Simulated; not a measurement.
## Angle-resolved view of the (100) face of bcc Mo (10-atom slab)

Aim: the bands that angle-resolved photoemission would see on the (100) face of bcc Mo (10-atom slab), and the vacuum level.

Method: DFT, PBEsol, plane-wave PAW, default files, scalar-relativistic.

## (1) Starting point

The cell holds 10 atoms: 10 Mo. Its edges and angles: a = 3.147 Å, b = 3.147 Å, c = 27.161 Å, α = 90.0°, β = 90.0°, γ = 90.0°. It derives from Mo. How the cell was made: stoichiometric; both faces alike. Regions: L1, 1 atom (1 Mo); L2, 1 atom (1 Mo); L3, 1 atom (1 Mo); mid, 2 atoms (2 Mo); rest, 5 atoms (5 Mo). Vacuum lies along c.

## (2) Relaxing the atoms

The cut or typed positions aren't at rest, and spectra shift with geometry, so the relaxation comes first. 4 atoms are held to stand for the bulk.

input.yaml

```yaml
crystal:
  lattice:
    - [3.14683, 0.0, 0.0]
    - [0.0, 3.14683, 0.0]
    - [0.0, 0.0, 27.160735]
  atoms:
    - { symbol: Mo, position: [1.0, 1.0, 0.760683943] }
    - { symbol: Mo, position: [0.5, 0.5, 0.702754178] }
    - { symbol: Mo, position: [1.0, 1.0, 0.644824413] }
    - { symbol: Mo, position: [0.5, 0.5, 0.586894648] }
    - { symbol: Mo, position: [1.0, 1.0, 0.528964883] }
    - { symbol: Mo, position: [0.5, 0.5, 0.471035117] }
    - { symbol: Mo, position: [1.0, 1.0, 0.413105352] }
    - { symbol: Mo, position: [0.5, 0.5, 0.355175587] }
    - { symbol: Mo, position: [1.0, 1.0, 0.297245822] }
    - { symbol: Mo, position: [0.5, 0.5, 0.239316057] }
kpoints:
  mp_grid: { grid: [10, 10, 1] }
scf:
  occupations: { method: fermi_dirac, width: 0.05 }
  n_extra_bands: 10
hamiltonian:
  xc: pbesol
  pseudopotentials: { kind: paw }
output:
  forces: true
  write_potential: true
  volumetric_format: []
relax:
  f_tol: 0.03
  max_steps: 45
  constraints: [{ sites: [3, 4, 5, 6] }]
```

The run is started by

```console
dft run input.yaml --threads 4 --pin off --max-ram 12288MiB --backend cpu --events-out ev --progress --plain --runs-dir out
```

Numbers of over 12 decimals in the logs are rounded to 6 here.

The program printed:

```text
scf.n_extra_bands = 10 over 70 filled bands (N_el = 140.0): the run solves 80 bands
Engine: dft, aarch64-unknown-linux-gnu
Pseudopotentials: kind: paw
Pseudopotential: Mo, paw, valence charge 14, recommended cutoff 420 eV (normal), Mo.paw
Functional definition: PBEsol
  exchange = pbesol_x
  correlation = pbesol_c
Crystal: 10 atoms, lattice volume = 268.960 Å³
Basis set: ecut = 420 eV, 5331 PW (Γ), exchange–correlation on 48×48×384 points (8 copies of the dense FFT grid, shifted against one another)
Bands: 80, of which v1, the nominal top of the filled ones, is band 70 counted from 1 (69 counted from 0)
Symmetry: 16 space group operations
Space group: P4/nmm (ITA 129), of the structure as read, at distance tolerance 6.5e-5 Å
k-points: 21 of 100
Non-local potential: Mo, projectors of the file, l = 0: 3, l = 1: 2, l = 2: 2, l = 3: 1
PAW form: soft (Blöchl's): semilocal exchange-correlation on the pseudo side does not see the compensation charge
PAW frozen core: Mo, regenerated for the run's functional, and the local potential with it (the file was generated under x = pbe(κ = 0.804, μ = 0.219515), c = pbe(β = 0.066725))
PAW one-centre angular grid: Mo, 590 points (default); XC on 64 Gauss nodes
Initial density: superposition of atomic densities (neutral atoms: chi_scale 0, normalization atom), corrected by the library's trained network
Initial wavefunctions: pseudopotential atomic-orbital guess
Functional: x = pbesol(κ = 0.804, μ = 0.123457), c = pbesol(β = 0.046)
SCF iter   1: F=—  HF=-48969.884735 eV  |F-HF|=—  |Δ(HF+E_count)|=         —  Δρ=8.66e-3  dr2=2.00e0  ethr=1.77e-3  ⟨swp⟩=8.3  Hψ=7872  notcnv=0
preconditioner: auto → LDOS  [metal: Δε(μ)=0.025 eV  Ē_g=3.648 eV  σ=0.050 eV  W_gap=0.12  n_scr=72 (ndim 8)  ℏωp=17.5 eV  f_vac=0.360  D(μ)=10.33/eV (n_scr^D=82)  β→1.0]
SCF iter   2: F=—  HF=-48969.839658 eV  |F-HF|=—  |Δ(HF+E_count)|=   4.51e-2  Δρ=2.50e-3  dr2=2.66e-2  ethr=1.43e-3  ⟨swp⟩=2.0  Hψ=2069  notcnv=0  defer=7
SCF iter   3: F=—  HF=-48969.838750 eV  |F-HF|=—  |Δ(HF+E_count)|=   9.08e-4  Δρ=1.11e-3  dr2=6.28e-3  ethr=1.90e-5  ⟨swp⟩=3.1  Hψ=3701  notcnv=0  defer=12
SCF iter   4: F=—  HF=-48969.838484 eV  |F-HF|=—  |Δ(HF+E_count)|=   2.67e-4  Δρ=3.34e-4  dr2=1.07e-3  ethr=4.49e-6  ⟨swp⟩=2.4  Hψ=2701  notcnv=0  defer=12
SCF iter   5: F=—  HF=-48969.838458 eV  |F-HF|=—  |Δ(HF+E_count)|=   2.54e-5  Δρ=9.55e-5  dr2=2.48e-5  ethr=7.67e-7  ⟨swp⟩=2.2  Hψ=2257  notcnv=0  defer=12
SCF iter   6: F=-48969.838463 eV  HF=-48969.838467 eV  |F-HF|=3.98e-6  |Δ(HF+E_count)|=   8.88e-6  Δρ=4.31e-5  dr2=8.09e-6  ethr=1.61e-8  ⟨swp⟩=13.8  Hψ=17767  notcnv=0
SCF 1 converged in 6 iterations: F = -48969.838463 eV  dr2 = 8.09e-6
  greatest PAW one-centre occupation: 0.999 electrons in one spin orbital (limit 2), on the Mo atom at site 9 (counted from 0), in its partial waves of l = 0
relax step   1: F+E_penalty+E_count = -48969.83846338 eV  Δ(F+E_penalty+E_count) = +0.000e0 eV  max|allowed force component| = 1.758e0 eV/Å  Δτ_max = 0.0000 Å  (6 SCF iters, dr2 threshold 2.25e-5 eV, accepted)
Initial density: handed on by an earlier stage of this run
Initial wavefunctions: those handed on with the density
iter 1 solved again at ethr=7.65e-4 eV; its pass at ethr=3.10e-3 eV (dr2=1.07e0 eV) is discarded
SCF iter   1: F=—  HF=-48970.299292 eV  |F-HF|=—  |Δ(HF+E_count)|=         —  Δρ=1.43e-2  dr2=1.33e0  ethr=7.65e-4  ⟨swp⟩=1.7  Hψ=6064  notcnv=0  defer=6
eigensolver tolerance schedule calibrated: the retry pair's looser diagonalisation under-reported the residual by θ = 0.19 (0.32/decade); ethr = c·dr2/N_el runs at the constant in force after the calibration composes with the one it found (an armed cap, an earlier calibration), c = 9.8e-3
preconditioner: auto → LDOS  [metal: Δε(μ)=0.017 eV  Ē_g=3.776 eV  σ=0.050 eV  W_gap=0.09  n_scr=72 (ndim 8)  ℏωp=17.5 eV  f_vac=0.372  D(μ)=9.54/eV (n_scr^D=72)  β→1.0]
SCF iter   2: F=—  HF=-48970.263844 eV  |F-HF|=—  |Δ(HF+E_count)|=   3.54e-2  Δρ=9.70e-3  dr2=6.59e-1  ethr=9.28e-5  ⟨swp⟩=4.3  Hψ=4600  notcnv=0  defer=14
SCF iter   3: F=—  HF=-48970.207757 eV  |F-HF|=—  |Δ(HF+E_count)|=   5.61e-2  Δρ=3.58e-3  dr2=8.61e-2  ethr=4.61e-5  ⟨swp⟩=3.3  Hψ=4000  notcnv=0  defer=16
SCF iter   4: F=—  HF=-48970.199593 eV  |F-HF|=—  |Δ(HF+E_count)|=   8.16e-3  Δρ=6.02e-4  dr2=3.37e-3  ethr=6.02e-6  ⟨swp⟩=2.9  Hψ=3589  notcnv=0  defer=16
SCF iter   5: F=—  HF=-48970.199579 eV  |F-HF|=—  |Δ(HF+E_count)|=   1.45e-5  Δρ=1.65e-4  dr2=1.61e-4  ethr=2.36e-7  ⟨swp⟩=3.0  Hψ=3383  notcnv=0  defer=16
SCF iter   6: F=-48970.199607 eV  HF=-48970.199626 eV  |F-HF|=1.92e-5  |Δ(HF+E_count)|=   4.71e-5  Δρ=7.59e-5  dr2=3.55e-5  ethr=6.99e-9  ⟨swp⟩=12.0  Hψ=16969  notcnv=0
SCF 2 converged in 6 iterations: F = -48970.199607 eV  dr2 = 3.55e-5
relax step   2: F+E_penalty+E_count = -48970.19960659 eV  Δ(F+E_penalty+E_count) = -3.611e-1 eV  max|allowed force component| = 6.689e-1 eV/Å  Δτ_max = 0.1922 Å  (6 SCF iters, dr2 threshold 1.00e-4 eV, accepted)
SCF iter   1: F=—  HF=-48970.532073 eV  |F-HF|=—  |Δ(HF+E_count)|=         —  Δρ=2.21e-2  dr2=1.30e1  ethr=3.10e-3  ⟨swp⟩=5.5  Hψ=4056  notcnv=0
preconditioner: auto → LDOS  [metal: Δε(μ)=0.011 eV  Ē_g=3.840 eV  σ=0.050 eV  W_gap=0.05  n_scr=72 (ndim 8)  ℏωp=17.5 eV  f_vac=0.383  D(μ)=11.29/eV (n_scr^D=90)  β→1.0]
SCF iter   2: F=—  HF=-48970.266079 eV  |F-HF|=—  |Δ(HF+E_count)|=   2.66e-1  Δρ=5.33e-3  dr2=7.08e-1  ethr=3.10e-3  ⟨swp⟩=2.0  Hψ=2115  notcnv=0  defer=9
SCF iter   3: F=—  HF=-48970.249195 eV  |F-HF|=—  |Δ(HF+E_count)|=   1.69e-2  Δρ=4.43e-3  dr2=8.61e-2  ethr=5.06e-4  ⟨swp⟩=3.2  Hψ=3152  notcnv=0  defer=11
SCF iter   4: F=—  HF=-48970.230023 eV  |F-HF|=—  |Δ(HF+E_count)|=   1.92e-2  Δρ=6.92e-4  dr2=3.42e-3  ethr=6.15e-5  ⟨swp⟩=2.6  Hψ=3385  notcnv=0  defer=11
SCF iter   5: F=—  HF=-48970.230043 eV  |F-HF|=—  |Δ(HF+E_count)|=   2.01e-5  Δρ=2.13e-4  dr2=4.45e-4  ethr=2.44e-6  ⟨swp⟩=2.9  Hψ=3157  notcnv=0  defer=11
SCF iter   6: F=—  HF=-48970.230035 eV  |F-HF|=—  |Δ(HF+E_count)|=   8.38e-6  Δρ=7.63e-5  dr2=8.54e-5  ethr=3.18e-7  ⟨swp⟩=2.3  Hψ=2553  notcnv=0  defer=11
SCF iter   7: F=-48970.230040 eV  HF=-48970.230044 eV  |F-HF|=3.53e-6  |Δ(HF+E_count)|=   9.14e-6  Δρ=4.35e-5  dr2=7.52e-6  ethr=2.00e-8  ⟨swp⟩=14.8  Hψ=17663  notcnv=0
SCF 3 converged in 7 iterations: F = -48970.230040 eV  dr2 = 7.52e-6
  Residual-converged pass: ⟨swp⟩=1.0  Hψ=1764  notcnv=0  max |occ|·‖R‖ = 6.9e-9 eV (tolerance 1.0e-8 eV)  dr2=7.52e-6  dr2_onsite=1.72e-7  max |Δocc| = 5.0e-10
relax step   3: F+E_penalty+E_count = -48970.23004018 eV  Δ(F+E_penalty+E_count) = -3.043e-2 eV  max|allowed force component| = 5.109e-1 eV/Å  Δτ_max = 0.1504 Å  (7 SCF iters, dr2 threshold 2.80e-5 eV, accepted)
iter 1 solved again at ethr=1.91e-3 eV; its pass at ethr=3.10e-3 eV (dr2=2.68e0 eV) is discarded
SCF iter   1: F=—  HF=-48970.351517 eV  |F-HF|=—  |Δ(HF+E_count)|=         —  Δρ=1.14e-2  dr2=2.77e0  ethr=1.91e-3  ⟨swp⟩=1.0  Hψ=5163  notcnv=0  defer=15
preconditioner: auto → LDOS  [metal: Δε(μ)=0.004 eV  Ē_g=3.768 eV  σ=0.050 eV  W_gap=0.02  n_scr=72 (ndim 8)  ℏωp=17.5 eV  f_vac=0.376  D(μ)=10.05/eV (n_scr^D=82)  β→1.0]
SCF iter   2: F=—  HF=-48970.291782 eV  |F-HF|=—  |Δ(HF+E_count)|=   5.97e-2  Δρ=5.14e-3  dr2=1.85e-1  ethr=1.91e-3  ⟨swp⟩=2.1  Hψ=1896  notcnv=0  defer=15
SCF iter   3: F=—  HF=-48970.279216 eV  |F-HF|=—  |Δ(HF+E_count)|=   1.26e-2  Δρ=3.55e-3  dr2=1.05e-1  ethr=1.32e-4  ⟨swp⟩=3.3  Hψ=3018  notcnv=0  defer=16
SCF iter   4: F=—  HF=-48970.272157 eV  |F-HF|=—  |Δ(HF+E_count)|=   7.06e-3  Δρ=6.93e-4  dr2=2.91e-3  ethr=7.49e-5  ⟨swp⟩=2.0  Hψ=2104  notcnv=0  defer=16
SCF iter   5: F=—  HF=-48970.272203 eV  |F-HF|=—  |Δ(HF+E_count)|=   4.60e-5  Δρ=1.97e-4  dr2=3.04e-4  ethr=2.08e-6  ⟨swp⟩=2.1  Hψ=2415  notcnv=0  defer=16
SCF iter   6: F=-48970.272182 eV  HF=-48970.272189 eV  |F-HF|=7.22e-6  |Δ(HF+E_count)|=   1.38e-5  Δρ=5.17e-5  dr2=2.04e-5  ethr=2.70e-8  ⟨swp⟩=12.9  Hψ=17156  notcnv=0
SCF 4 converged in 6 iterations: F = -48970.272182 eV  dr2 = 2.04e-5
relax step   4: F+E_penalty+E_count = -48970.27218169 eV  Δ(F+E_penalty+E_count) = -4.214e-2 eV  max|allowed force component| = 4.346e-2 eV/Å  Δτ_max = 0.0732 Å  (6 SCF iters, dr2 threshold 3.78e-5 eV, accepted)
SCF iter   1: F=—  HF=-48970.271920 eV  |F-HF|=—  |Δ(HF+E_count)|=         —  Δρ=1.94e-4  dr2=1.65e-4  ethr=1.41e-5  ⟨swp⟩=1.6  Hψ=2182  notcnv=0  defer=14
preconditioner: auto → LDOS  [metal: Δε(μ)=0.026 eV  Ē_g=3.777 eV  σ=0.050 eV  W_gap=0.13  n_scr=72 (ndim 8)  ℏωp=17.5 eV  f_vac=0.377  D(μ)=11.21/eV (n_scr^D=90)  β→1.0]
SCF iter   2: F=—  HF=-48970.271921 eV  |F-HF|=—  |Δ(HF+E_count)|=   7.40e-7  Δρ=6.14e-5  dr2=1.76e-5  ethr=1.18e-7  ⟨swp⟩=2.1  Hψ=2606  notcnv=0  defer=14
SCF iter   3: F=—  HF=-48970.272410 eV  |F-HF|=—  |Δ(HF+E_count)|=   4.89e-4  Δρ=3.61e-5  dr2=6.43e-6  ethr=1.26e-8  ⟨swp⟩=2.8  Hψ=3105  notcnv=0  defer=14
SCF iter   4: F=—  HF=-48970.272409 eV  |F-HF|=—  |Δ(HF+E_count)|=   7.70e-7  Δρ=9.23e-6  dr2=7.84e-7  ethr=4.59e-9  ⟨swp⟩=2.9  Hψ=2897  notcnv=0  defer=14
SCF iter   5: F=—  HF=-48970.272409 eV  |F-HF|=—  |Δ(HF+E_count)|=   2.15e-8  Δρ=6.35e-6  dr2=2.65e-7  ethr=5.60e-10  ⟨swp⟩=3.3  Hψ=3470  notcnv=0  defer=14
SCF iter   6: F=-48970.272409 eV  HF=-48970.272409 eV  |F-HF|=7.63e-9  |Δ(HF+E_count)|=   1.55e-8  Δρ=1.75e-6  dr2=2.26e-8  ethr=7.14e-11  ⟨swp⟩=11.5  Hψ=12806  notcnv=0
SCF 5 converged in 6 iterations: F = -48970.272409 eV  dr2 = 2.26e-8
relax step   5: F+E_penalty+E_count = -48970.27240916 eV  Δ(F+E_penalty+E_count) = -2.275e-4 eV  max|allowed force component| = 1.974e-2 eV/Å  Δτ_max = 0.0022 Å  (6 SCF iters, accepted)
NSCF: frozen V_eff on 21 k-points
the band table was solved once a step of the walk had ended and its energy, with any forces and stress, was formed, with the checks that follow a solve (7448 applications of the Hamiltonian). They found nothing against the state; the energy, forces and stress were not computed again (output.eigenvalues in the input reference)
WARN: The output density's exchange-correlation potential varies sharply where the density is thin. Do not read a vacuum level from v_tot or v_xc, or from such a field of the output density. On a cell that repeats whose density bears no net charge and no dipole along the vacuum's axis use v_es (v_loc + v_h of the components); under efield.dipole_correction with no amplitude use v_es + v_field, which holds any externa [...]
SCF converged after 6 iterations
Free energy (F): -48970.272409 eV
Harris-Foulkes:  -48970.272409 eV  (|F-HF|=7.63e-9)
Internal energy: -48970.182549 eV  (E = F + TS)
E sigma→0 (E₀):  -48970.227479 eV
Entropy (-TS):   -0.089860 eV (-8.986 meV/atom)
Fermi energy:    10.510639 eV
--- Per-component energies (eV) ---
  E_band       = -1997.457250
  E_kinetic    = 4410.793338
  E_local      = -158682.017515  (includes V_loc(G=0)·N_el)
  E_nonlocal   = 1451.868402
  E_hartree    = 77278.366996
  E_xc         = -1821.043675
  E_vxc        = -2280.729701  (∫ρ·V_xc dr)
  E_paw        = -31439.964229  (= ΣΔE_a)
  E_vpaw       = -1454.129121  (= ΣTr[D̂ρ^β])
  E_aug_tail   = 0.000386  (compensation charges beyond the density's cutoff)
  E_ewald      = 59829.720755
  E_core_change = 2.092993  (= ΣΔE_core)
  E_smearing   = -0.089860  (= −TS)
  E_closure    = 0.000000  (closes the sum)
  Σ components = -48970.272409   (vs F -48970.272409, Δ=0.00e0)
--- Forces (eV/Å), atoms counted from 1 ---
  atom   1  Mo    -0.00000000     0.00000000    -0.00443231
  atom   2  Mo    -0.00000000     0.00000000     0.01175337
  atom   3  Mo     0.00000000     0.00000000    -0.01973790
  atom   4  Mo     0.00000000     0.00000000     0.00434941
  atom   5  Mo     0.00000000     0.00000000    -0.51481582
  atom   6  Mo     0.00000000     0.00000000     0.51481582
  atom   7  Mo     0.00000000     0.00000000    -0.00434941
  atom   8  Mo     0.00000000     0.00000000     0.01973790
  atom   9  Mo     0.00000000     0.00000000    -0.01175337
  atom  10  Mo    -0.00000000     0.00000000     0.00443231
  max |Σ_I F_I| component: 2.52e-17 eV/Å
--- Band table (eV; the first three rows and the last of 21) ---
  k-point 0: bands = [... 66 lower, 9.7117, 9.9178, 10.0606, 10.0606, 10.2578, 10.5166, 10.5167, 10.5250, ... 6 higher]
  k-point 1: bands = [... 66 lower, 10.0070, 10.0643, 10.0805, 10.2484, 10.3958, 10.4533, 10.5770, 10.6035, ... 6 higher]
  k-point 2: bands = [... 66 lower, 9.8411, 9.8843, 9.9126, 10.4440, 10.5636, 10.9117, 11.0381, 11.1494, ... 6 higher]
  k-point 20: bands = [... 66 lower, 11.2367, 11.2367, 11.9401, 11.9401, 12.3375, 12.3375, 12.5311, 12.5311, ... 6 higher]
--- Relaxed structure (5 steps of the walk, 5 accepted, 0 SCFs on fresh bases) ---
  F+E_penalty+E_count = -48970.27240916 eV   max|allowed force component| = 1.974e-2 eV/Å
  atoms:
    - { symbol: Mo, position: [1.0, 1.0, 0.752362] }
    - { symbol: Mo, position: [0.5, 0.5, 0.702779] }
    - { symbol: Mo, position: [1.0, 1.0, 0.643352] }
    - { symbol: Mo, position: [0.5, 0.5, 0.586894648] }
    - { symbol: Mo, position: [1.0, 1.0, 0.528964883] }
    - { symbol: Mo, position: [0.5, 0.5, 0.471035] }
    - { symbol: Mo, position: [1.0, 1.0, 0.413105] }
    - { symbol: Mo, position: [0.5, 0.5, 0.356648] }
    - { symbol: Mo, position: [1.0, 1.0, 0.297221] }
    - { symbol: Mo, position: [0.5, 0.5, 0.247638] }
```

Elapsed: 38 s, on 4 threads of Arm Neoverse V1, shared host; peak memory 0.96 GiB.

Relaxation path:

```
step  energy less that of the first step (eV)  largest force component (eV/Å)
   1                                   0.0000                          1.7582
   2                                  -0.3611                          0.6689
   3                                  -0.3916                          0.5109
   4                                  -0.4337                          0.0435
   5                                  -0.4339                          0.0197
```

The run keeps the 16 symmetry operations that it works with, so distortions that break them were not tested.

The atoms that moved most (Å):

```
atom     dx     dy      dz  length
 Mo1  0.000  0.000  -0.226   0.226
Mo10  0.000  0.000   0.226   0.226
 Mo3  0.000  0.000  -0.040   0.040
 Mo8  0.000  0.000   0.040   0.040
```

Numbers from this step:

| Quantity | Value |
| --- | --- |
| free energy | -48970.2724 eV |
| energy at zero smearing | -48970.2275 eV |
| smearing term TS | 0.08986 eV |
| Fermi energy | 10.51 eV |
| symmetry operations | 16 |
| work function, upper face | 3.964 eV |
| work function, lower face | 3.964 eV |

The relaxation ends 43 meV an atom lower, with a largest force component of 0.020 eV/Å on the free atoms.

[end of part 1 of 3]

[Logs are printed without paths, hosts, clocks, repeated set-up lines and the standing remarks that a program may print on its own settings, such as how far it seeks lower states.]

[Hosts, paths, dates, database ids (printed as entryN), source tags and the programs' standing remarks are cut or masked in the printed files.]

[Maps of the electrostatic potential energy from the program leave out the sawtooth potential of an applied field or a dipole correction, so their vacuum need not be flat; work functions include it.]
